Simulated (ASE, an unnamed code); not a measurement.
# Structural relaxation of void in Rb2H4Pd (98 atoms), part 3 of 3

How does void in Rb2H4Pd (98 atoms) relax, and what do bonds, charges and levels look like afterwards?

unnamed code; Kohn-Sham DFT, PBEsol, PAW (set soft_2), plane waves.

The cell: 28 Rb, 56 H and 14 Pd. The main run has no spin polarisation. Sampling is at Γ alone, for a cell whose shortest periodic width is 12 Å.

So far. Step 3 (Cell and atoms relaxed): The relaxation changed the energy by -51.3 meV/atom, and atoms moved by 0.38 Å r.m.s., 2.4 Å at most.

**5. Single point at the relaxed geometry**

The electronic structure is read at the final geometry, in a run of its own.

Input file input.yaml:

```yaml
crystal:
  lattice:
    - [11.62085, -0.08008, -0.04688]
    - [-0.08008, 11.65836, -0.04703]
    - [-0.06835, -0.06857, 16.87821]
  atoms:
    - { symbol: Rb, position: [0.00397, 0.25253, 0.12371] }
    - { symbol: Rb, position: [0.99339, 0.26905, 0.37308] }
    - { symbol: Rb, position: [0.25243, 0.00209, 0.12185] }
    - { symbol: Rb, position: [0.23193, 0.004, 0.36643] }
    [... 88 atom lines left out ...]
    - { symbol: H, position: [0.88842, 0.89292, 0.49427] }
    - { symbol: H, position: [0.64874, 0.85586, 0.74902] }
    - { symbol: H, position: [0.84487, 0.65191, 0.75516] }
    - { symbol: H, position: [0.75482, 0.75898, 0.84747] }
    - { symbol: H, position: [0.49966, 0.49941, 0.90158] }
    - { symbol: Pd, position: [0.74648, 0.75291, 0.75387] }
kpoints:
  mp_grid: { grid: [1, 1, 1] }
hamiltonian:
  xc: pbesol
scf:
  occupations: { method: gaussian, width: 0.05 }
output:
  forces: true
  stress: true
  populations: true
  dos:
    method: { smearing: { sigma: 0.08 } }
    de: 0.1
    projected: { site_lists: { H: [H], Pd: [Pd], Rb: [Rb] } }
  eigenvalues: true
  write_density: true
  write_potential: true
  volumetric_format: npy
  elf: true
```

The run is started by

```console
$ dft run input.yaml --threads 4 --pin off --max-ram 8192MiB --backend cpu --events-out ev --progress --plain --runs-dir out
```

Numbers of over 12 decimals in the logs are rounded to 6 here.

The program printed:

```text
[...]
Crystal: 98 atoms, lattice volume = 2286.477 Å³
Basis set: ecut = 420 eV, 44743 PW (Γ), exchange–correlation on 160×160×240 points (8 copies of the dense FFT grid, shifted against one another)
Bands: 378, of which v1, the nominal top of the filled ones, is band 280 counted from 1 (279 counted from 0)
Symmetry: 1 space group operations
[...]
k-points: 1
[...]
SCF iter   1: F=—  HF=-187665.936218 eV  |F-HF|=—  |Δ(HF+E_count)|=         —  Δρ=6.48e-3  dr2=2.62e0  ethr=1.77e-3  ⟨swp⟩=6.0  Hψ=1514  notcnv=0  defer=69
[...]
SCF iter  19: F=-187665.577652 eV  HF=-187665.577652 eV  |F-HF|=2.39e-8  |Δ(HF+E_count)|=   1.04e-7  Δρ=4.08e-7  dr2=1.12e-8  ethr=1.79e-11  ⟨swp⟩=7.0  Hψ=2269  notcnv=0
SCF 1 converged in 19 iterations: F = -187665.577652 eV  dr2 = 1.12e-8
[...]
WARN: The input density's exchange-correlation potential varies sharply where the density is thin. Do not read a vacuum level from v_tot or v_xc, or from such a field of the output density. On a cell that repeats whose density bears no net charge and no dipole along the vacuum's axis use v_es (v_loc + v_h of the components); [...]
SCF converged after 19 iterations
Free energy (F): -187665.577652 eV
[...]
Internal energy: -187665.553805 eV  (E = F + TS)
E sigma→0 (E₀):  -187665.565728 eV
Entropy (-TS):   -0.023847 eV (-0.243 meV/atom)
Fermi energy:    3.669150 eV
[...]
--- Forces (eV/Å), atoms counted from 1 ---
  atom   1  Rb    -0.00104390    -0.00022702    -0.00041227
  atom   2  Rb    -0.00170850    -0.00033946    -0.00049320
  atom   3  Rb     0.00062301    -0.00198900     0.00022059
  atom   4  Rb     0.00288464    -0.00216004    -0.00167106
  atom   5  H      0.00007323    -0.00023196     0.00039313
  atom   6  H     -0.00115303    -0.00155985    -0.00062437
  atom   7  H      0.00048851    -0.00127290    -0.00082234
  atom   8  H     -0.00070574     0.00107059     0.00060973
  atom   9  H      0.00073492    -0.00026988     0.00091954
  atom  10  H      0.00023516    -0.00000373     0.00315476
  atom  11  H      0.00107972     0.00032684    -0.00144978
  atom  12  H     -0.00163882    -0.00166599     0.00031837
  atom  13  Pd    -0.00069895    -0.00105089    -0.00104390
  atom  14  Pd     0.00299377     0.00129749    -0.00079948
[...]
atom  97  H      0.00045805     0.00058751    -0.00165687
  atom  98  Pd    -0.00425610     0.00132607     0.00031774
  max |Σ_I F_I| component: 6.54e-5 eV/Å
--- Stress (GPa, compression-positive) ---
       -0.002457      -0.003042      -0.001614
       -0.003042       0.002191       0.003851
       -0.001614       0.003851      -0.008873
  P = ⅓ Tr σ = -0.0030 GPa (-0.030 kbar)
--- Band table (eV) ---
[...]
--- Löwdin populations: 98 sites ---
  site symbol       q [e]
     0     Rb      8.3313
     1     Rb      8.3261
     2     Rb      8.3336
[...]
97     Pd     17.3760
  spilling = 0.006517 (of n_electrons = 560.000000)
```

Wall time 45 s (4 threads of Arm Neoverse V2, shared host); peak memory 2.7 GiB; 2.9 min of CPU time.

The program notes that the exchange-correlation potential is rough where the density is thin.

The run gave:

- free energy: -187665.5777 eV
- free energy per atom: -1914.9549 eV/atom
- SCF cycles: 19
- pressure: -0.003046 GPa
- r.m.s. force component: 0.00271 eV/Å
- longest force: 0.01375 eV/Å
- Fermi energy: 3.669 eV
- levels partly filled by over 2 per cent: 2
- spilling of the projection: 0.006517

Löwdin charges by element and coordination (they lack the spilled electrons, 0.037 e an atom on average):

| element | coordination | atoms | mean charge (e) | spread | least | most |
| --- | --- | --- | --- | --- | --- | --- |
| H | all | 56 | -0.428 | 0.0913 | -0.590 | 0.0066 |
| H | 3 | 1 | -0.412 | 0 | -0.412 | -0.412 |
| H | 4 | 16 | -0.412 | 0.158 | -0.590 | 0.0066 |
| H | 5 | 39 | -0.435 | 0.0394 | -0.493 | -0.267 |
| Pd | all | 14 | 0.644 | 0.017 | 0.588 | 0.654 |
| Pd | 3 | 3 | 0.618 | 0.0221 | 0.588 | 0.641 |
| Pd | 4 | 11 | 0.651 | 0.0022 | 0.646 | 0.654 |
| Rb | all | 28 | 0.664 | 0.0285 | 0.541 | 0.710 |
| Rb | 5 | 2 | 0.659 | 0.0325 | 0.626 | 0.691 |
| Rb | 6 | 4 | 0.648 | 0.066 | 0.541 | 0.710 |
| Rb | 7 | 3 | 0.673 | 0.0196 | 0.655 | 0.700 |
| Rb | 8 | 19 | 0.666 | 0.0061 | 0.653 | 0.680 |

Density of states as counts of states in windows of 1 eV (from the Fermi level), total and the larger projections:

| from (eV) | to (eV) | total | Pd d | H s | Rb s | Rb p |
| --- | --- | --- | --- | --- | --- | --- |
| -14 | -13 | 0.0 | 0.0 | 0.0 | 0.0 | 0.0 |
| -13 | -12 | 14.1 | 0.0 | 0.2 | 0.0 | 13.8 |
| -12 | -11 | 153.9 | 0.3 | 1.5 | 0.6 | 151.3 |
| -11 | -8 | 0.0 | 0.0 | 0.0 | 0.0 | 0.0 |
| -8 | -7 | 2.0 | 0.0 | 1.9 | 0.0 | 0.0 |
| -7 | -6 | 2.0 | 0.4 | 1.1 | 0.4 | 0.0 |
| -6 | -5 | 52.0 | 24.5 | 23.4 | 1.8 | 1.0 |
| -5 | -4 | 2.0 | 0.8 | 1.0 | 0.1 | 0.1 |
| -4 | -3 | 13.6 | 7.7 | 4.6 | 1.0 | 0.1 |
| -3 | -2 | 135.3 | 87.1 | 40.3 | 4.7 | 1.1 |
| -2 | -1 | 15.0 | 9.8 | 3.7 | 0.8 | 0.1 |
| -1 | 0 | 1.5 | 0.3 | 0.6 | 0.3 | 0.0 |
| 0 | 1 | 4.5 | 1.0 | 1.9 | 0.9 | 0.0 |
| 1 | 2 | 31.7 | 1.8 | 6.5 | 11.4 | 0.1 |
| 2 | 3 | 28.9 | 2.2 | 6.9 | 3.8 | 0.0 |
| 3 | 4 | 35.5 | 0.7 | 2.9 | 5.5 | 0.0 |
| 4 | 5 | 53.1 | 0.4 | 2.0 | 7.7 | 0.0 |

The curve was stored every 0.100 eV, coarse against its broadening of 0.08 eV, so these counts are rough.

The stored curve holds about 391 of the 560 electrons; the rest, give or take the few that broadening carries across the Fermi level, lie in deeper levels below its range.

The levels nearest the highest filled one (over half full), pooled over k-points and spins:

| level less the highest filled one (eV) | occupation |
| --- | --- |
| -1.92 | 2 |
| -1.87 | 2 |
| -1.81 | 2 |
| -1.74 | 2 |
| -1.72 | 2 |
| 0 | 1.81 |
| 0.0928 | 0.189 |
| 0.376 | 0 |
| 1.18 | 0 |
| 1.30 | 0 |
| 1.36 | 0 |
| 1.43 | 0 |

Electrostatic potential energy in the bc plane at fractional x = 0.520, through the centre, with atoms of Rb and H and Pd within 0.45 Å of it. With pseudopotentials it is smooth inside the atoms' cores, unlike the true potential.

Ten even steps from '0' (-66 eV) to '9' (7 eV), each cell a mean:
```
247999999999997423689999999999863
899999877789999988999998888999998
799998500058999978999984113799998
999998621268999999999973003799999
999999988899999999999998888999999
999999999999999999999999999999999
999999999999999999999999999999999
999998766899999999999999999999999
999986100279999999999999999999999
999997311489999999999999999999988
999999988899999999999999999999998
999999999999999999999999999999999
999999999999999999999999999999999
999999987889999999999999999999999
999998510048999999999999999999999
999998510048999999999999999999999
999999887889999999999999999999999
999999999999999999999999999999999
999999999999999999999999999999999
999999987889999999999998767899999
999998610158999999999973001799999
699998620158999967999985224899998
789999988899999877899999889999998
137999999999997312489999999999852
```
Columns run along b (11.7 Å; values clipped at the 3rd and 97th percentile), rows up along c (16.9 Å). Atoms in or near the plane, at fractional coordinates: Rb at (0.25, 0.12), Rb at (0.25, 0.37), H at (0.00, 0.10), Pd at (0.00, 0.00), Rb at (0.23, 0.63), Rb at (0.25, 0.88), H at (0.97, 0.58), H at (0.00, 0.90), Rb at (0.75, 0.13), H at (0.50, 0.10), Pd at (0.50, 0.00), Rb at (0.75, 0.87), H at (0.50, 0.90).

ELF in the bc plane at fractional x = 0.520, through the centre, with atoms of Rb and H and Pd within 0.45 Å of it. It is the smooth field of the valence electrons, not physical close to the nuclei.

Ten even steps from '0' (0.00 × 1e-1) to '9' (9.99 × 1e-1), each cell a mean:
```
443232001000123444423310000012344
543211477751024555431014665201345
997116874786117999940278668730499
983016886886103899610488668840158
110001355431000121000146765300001
000000000001100000000000000001000
000000011000100000000000000111000
000025777641000000000000000000011
610168744885200000000000000026899
940037867885200000000000000179999
522321345531000000000000000058998
369997410000000000000000000001111
999997310000000000000000000000025
898631357764200000000000000000026
121016874687510000000000000000000
000027874687410000000000000000000
000002467652000000000000000000000
000000000000000000000000000012100
000000000000000000000000110000000
320002567642000244200157777510002
995016875787204899820388658850169
997205875785116999951168778720489
443211356631023344322113553101234
443243100001224544423320000012344
```
Columns run along b (11.7 Å), rows up along c (16.9 Å). Atoms in or near the plane, at fractional coordinates: Rb at (0.25, 0.12), Rb at (0.25, 0.37), H at (0.00, 0.10), Pd at (0.00, 0.00), Rb at (0.23, 0.63), Rb at (0.25, 0.88), H at (0.97, 0.58), H at (0.00, 0.90), Rb at (0.75, 0.13), H at (0.50, 0.10), Pd at (0.50, 0.00), Rb at (0.75, 0.87), H at (0.50, 0.90).

Mean Löwdin charges: H -0.43, Pd +0.64, Rb +0.66 e (they miss 0.65 % of the electrons, so they add up to more than the cell's charge). Within 0.4 eV of the Fermi level the largest share is H s (49 % of the projected weight).

Local excerpt of 18 atoms (numbers count through the whole input) about the centre named in the set-up; x, y, z are measured from there.

| atom | x | y | z | distance (Å) | bonds | Löwdin charge (e) |
| --- | --- | --- | --- | --- | --- | --- |
| Rb44 | -3.04 | -0.35 | 2.16 | 3.75 | 5 | 0.63 |
| Rb31 | -3.02 | -0.20 | -2.38 | 3.85 | 6 | 0.69 |
| Rb55 | 0.02 | -3.34 | -2.33 | 4.07 | 5 | 0.69 |
| Rb68 | -0.10 | -3.60 | 2.05 | 4.15 | 7 | 0.70 |
| H46 | -4.39 | 0.84 | -0.09 | 4.47 | 5 | -0.49 |
| H48 | -2.11 | 1.32 | 4.14 | 4.83 | 4 | -0.49 |
| H76 | -0.60 | 4.60 | 1.74 | 4.95 | 4 | -0.02 |
| H74 | 1.42 | -2.47 | 4.10 | 4.99 | 4 | -0.44 |
| H37 | -3.22 | 2.61 | -2.78 | 4.99 | 4 | -0.45 |
| H73 | 4.80 | -1.47 | -0.18 | 5.02 | 3 | -0.41 |
| H10 | -2.91 | -3.20 | -2.56 | 5.02 | 5 | -0.46 |
| H24 | -3.01 | -3.32 | 2.33 | 5.05 | 5 | -0.46 |
| H35 | -2.06 | 1.43 | -4.41 | 5.07 | 4 | -0.44 |
| H78 | 2.61 | -3.62 | 2.47 | 5.10 | 4 | -0.44 |
| H72 | -0.42 | 5.06 | 1.13 | 5.20 | 4 | 0.01 |
| H65 | 0.59 | -5.17 | -0.23 | 5.20 | 4 | -0.59 |
| H60 | 1.54 | -2.34 | -4.43 | 5.24 | 4 | -0.44 |
| H63 | 2.72 | -3.50 | -2.80 | 5.24 | 4 | -0.45 |

The column of bonds counts only the pairs H-H within 0.90 Å, H-Rb within 3.64 Å, H-Pd within 2.08 Å; other neighbours, such as metal atoms beside each other in a compound, aren't counted, and periodic images can show an atom twice.

**6. A run with a doubtful setting**

The input is spoilt on purpose; the run shows how that looks.

This step: Kohn-Sham DFT, pbe96, PAW (set soft_2), plane waves (unnamed code).

Input file input.yaml:

```yaml
crystal:
  lattice:
    - [11.654, 0.0, 0.0]
    - [0.0, 11.654, 0.0]
    - [0.0, 0.0, 16.99]
  atoms:
    [... the 98 atom lines of step 2 ...]
kpoints:
  mp_grid: { grid: [1, 1, 1] }
hamiltonian:
  xc: pbe96
scf:
  occupations: { method: gaussian, width: 0.05 }
  max_iter: 100
output:
  forces: true
```

The program printed:

```text
Error: YAML parse error: error: line 108 column 7: hamiltonian.xc: unknown variant `pbe96`, expected one of `lda`, `lda-pw`, `pw92`, `pbe`, `pbesol`, `rpbe`, `revpbe`, `blyp`, `pbe0`, `revpbe0`, `b3lyp`, `b3lyp5`, `hse06`, `wpbeh`, `hiss`, `lc_wpbe`, `cam_b3lyp`, `hf`, `r2scan`, `r2scanh`, `r2scan0`, `r2scan50`
   --> <input>:108:7
    |
106 |   mp_grid: { grid: [1, 1, 1] }
107 | hamiltonian:
108 |   xc: pbe96
    |       ^ hamiltonian.xc: unknown variant `pbe96`, expected one of `lda`, `lda-pw`, `pw92`, `pbe`, `pbesol`, `rpbe`, `revpbe`, `blyp`, `pbe0`, `revpbe0`, `b3lyp`, `b3lyp5`, `hse06`, `wpbeh`, `hiss`, `lc_wpbe`, `cam_b3lyp`, `hf`, `r2scan`, `r2scanh`, `r2scan0`, `r2scan50`
109 | scf:
110 |   occupations: { method: gaussian, width: 0.05 }
    |
```

The job ended after 0.02 s (4 threads; peak memory 0.026 GiB).

The input was rejected at the start.

The program's message: “Error: YAML parse error: error: line 108 column 7: hamiltonian.xc: unknown variant `pbe96`, expected one of `lda`, `lda-pw`, `pw92`, `pbe`, `pbesol`, `rpbe`, `revpbe`, `blyp`, `pbe0`, `revpbe0`, `b3ly …”

The fault in the input: an unknown functional (hamiltonian.xc = "pbe96"). The fix is to type the functional by a name that the program lists.

**7. Changed: basis.ecutrho_ratio = 9 and scf.occupations.width = 0.3**

Changed here: basis.ecutrho_ratio = 9 and scf.occupations.width = 0.3.

This step: Kohn-Sham DFT, PBEsol, PAW (set soft_2), plane waves (unnamed code).

input.yaml, the sections that differ from step 6:

```yaml
hamiltonian:
  xc: pbesol
scf:
  occupations: { method: gaussian, width: 0.3 }
output:
  forces: true
  stress: true
  populations: intrinsic
  dos:
    method: { smearing: { sigma: 0.08 } }
    de: 0.1
    projected: { site_lists: { H: [H], Pd: [Pd], Rb: [Rb] } }
  eigenvalues: true
basis:
  ecutrho_ratio: 9
# crystal, kpoints: as in step 6
```

The program printed:

```text
[...]
Crystal: 98 atoms, lattice volume = 2307.509 Å³
Basis set: ecut = 420 eV, 45241 PW (Γ), exchange–correlation on 240×240×360 points (8 copies of the dense FFT grid, shifted against one another)
Bands: 378, of which v1, the nominal top of the filled ones, is band 280 counted from 1 (279 counted from 0)
Symmetry: 1 space group operations
[...]
k-points: 1
[...]
SCF iter   1: F=—  HF=-187661.029659 eV  |F-HF|=—  |Δ(HF+E_count)|=         —  Δρ=5.19e-3  dr2=1.10e0  ethr=1.77e-3  ⟨swp⟩=9.0  Hψ=1875  notcnv=0
[...]
SCF iter  17: F=-187660.817338 eV  HF=-187660.817338 eV  |F-HF|=4.33e-8  |Δ(HF+E_count)|=   1.17e-8  Δρ=1.40e-6  dr2=7.84e-8  ethr=1.79e-11  ⟨swp⟩=15.0  Hψ=2179  notcnv=0
SCF 1 converged in 17 iterations: F = -187660.817338 eV  dr2 = 7.84e-8
[...]
SCF converged after 17 iterations
Free energy (F): -187660.817338 eV
[...]
Internal energy: -187660.377086 eV  (E = F + TS)
E sigma→0 (E₀):  -187660.597212 eV
Entropy (-TS):   -0.440252 eV (-4.492 meV/atom)
Fermi energy:    2.941982 eV
[...]
--- Forces (eV/Å), atoms counted from 1 ---
  atom   1  Rb    -0.06800579     0.07139690     0.02129666
  atom   2  Rb    -0.28574252     0.18171193     0.01348213
  atom   3  Rb    -0.04526311     0.01669379     0.00809676
  atom   4  Rb     0.23318269    -0.21391615    -0.14791794
  atom   5  H      0.22683880     0.19473012    -0.02364230
  atom   6  H     -0.04309011    -0.06498787    -0.03948709
  atom   7  H      0.44272403    -0.43170471    -0.08946207
  atom   8  H     -0.29161555     0.28550437    -0.12541085
  atom   9  H      0.04972094     0.03780477    -0.69287093
  atom  10  H     -0.01379220     0.05301744    -0.25611323
  atom  11  H     -0.03962226    -0.03703596    -0.01302519
  atom  12  H      0.15711835     0.06277061     0.53419236
  atom  13  Pd    -0.49093995    -0.71983410     0.94491063
  atom  14  Pd     0.05721380     0.31029938     0.67951917
[...]
atom  97  H     -0.03827320    -0.10883566     0.40099757
  atom  98  Pd    -0.08873436    -0.15032213     1.59077499
  max |Σ_I F_I| component: 4.88e-5 eV/Å
--- Stress (GPa, compression-positive) ---
       -0.601893      -0.009919       0.011673
       -0.009919      -0.505071      -0.019302
        0.011673      -0.019302      -1.707751
  P = ⅓ Tr σ = -0.9382 GPa (-9.382 kbar)
--- Band table (eV) ---
[...]
--- intrinsic populations: 98 sites ---
  site symbol       q [e]
     0     Rb      8.2572
     1     Rb      8.2650
     2     Rb      8.2582
[...]
97     Pd     18.0613
  spilling = 0.000000 (of n_electrons = 560.000000)
```

Elapsed: 46 s, on 4 threads; peak memory 4.3 GiB.

Forces differ from those of the single point at the start by 12 meV/Å r.m.s., 3.6 % of their size; the energy by -2.8 meV/atom. It took 1.2 times the reference's time, which goes against the count of work (plane waves, k-points, bands and cycles) (shared host, so rough).

**8. Results**

* energy change in the relaxation: -51.33 meV/atom
* r.m.s. displacement: 0.375 Å
* largest displacement: 2.375 Å
* free energy per atom: -1914.9549 eV/atom
* density: 2.861 g/cm³
* pressure: -0.003046 GPa
* r.m.s. force component: 0.00271 eV/Å
* wall time of the 4 DFT runs: 15 min

In words: Relaxation lowers the energy by 51.3 meV/atom and moves atoms by 0.38 Å r.m.s.; the r.m.s. force component goes from 0.34 to 0.0027 eV/Å, the pressure goes from -0.95 to -0.0030 GPa. Displacements are taken in the final cell, so they leave out its strain. By the final cutoffs 3 of 260 bonded pairs parted and 4 joined. The cell shrank by 0.9 % in volume. From the first step to the last the energy fell by 5.031 eV, across changes of basis, and the largest move was 2.38 Å (H72). The H-Pd bonds change most in mean length: from 1.675 Å (spread 0.033) to 1.645 Å (spread 0.017). By these cutoffs 70 % of H atoms have 5, 79 % of Pd atoms have 4 and 68 % of Rb atoms have 8 bonded neighbours. 2 levels are partly filled by over 2 % (at Γ alone), and the list of levels jumps by 1.7 eV between -1.72 and +0.00 eV: the Fermi level sits among few, sparse states, as at a band edge, among defect levels or in a metal whose levels bunch into shells on a coarse mesh.

[Logs are printed without paths, hosts, clocks, repeated set-up lines and the standing remarks that a program may print on its own settings, such as how far it seeks lower states.]

[Hosts, paths, dates, database ids (printed as entryN), source tags and the programs' standing remarks are cut or masked in the printed files.]
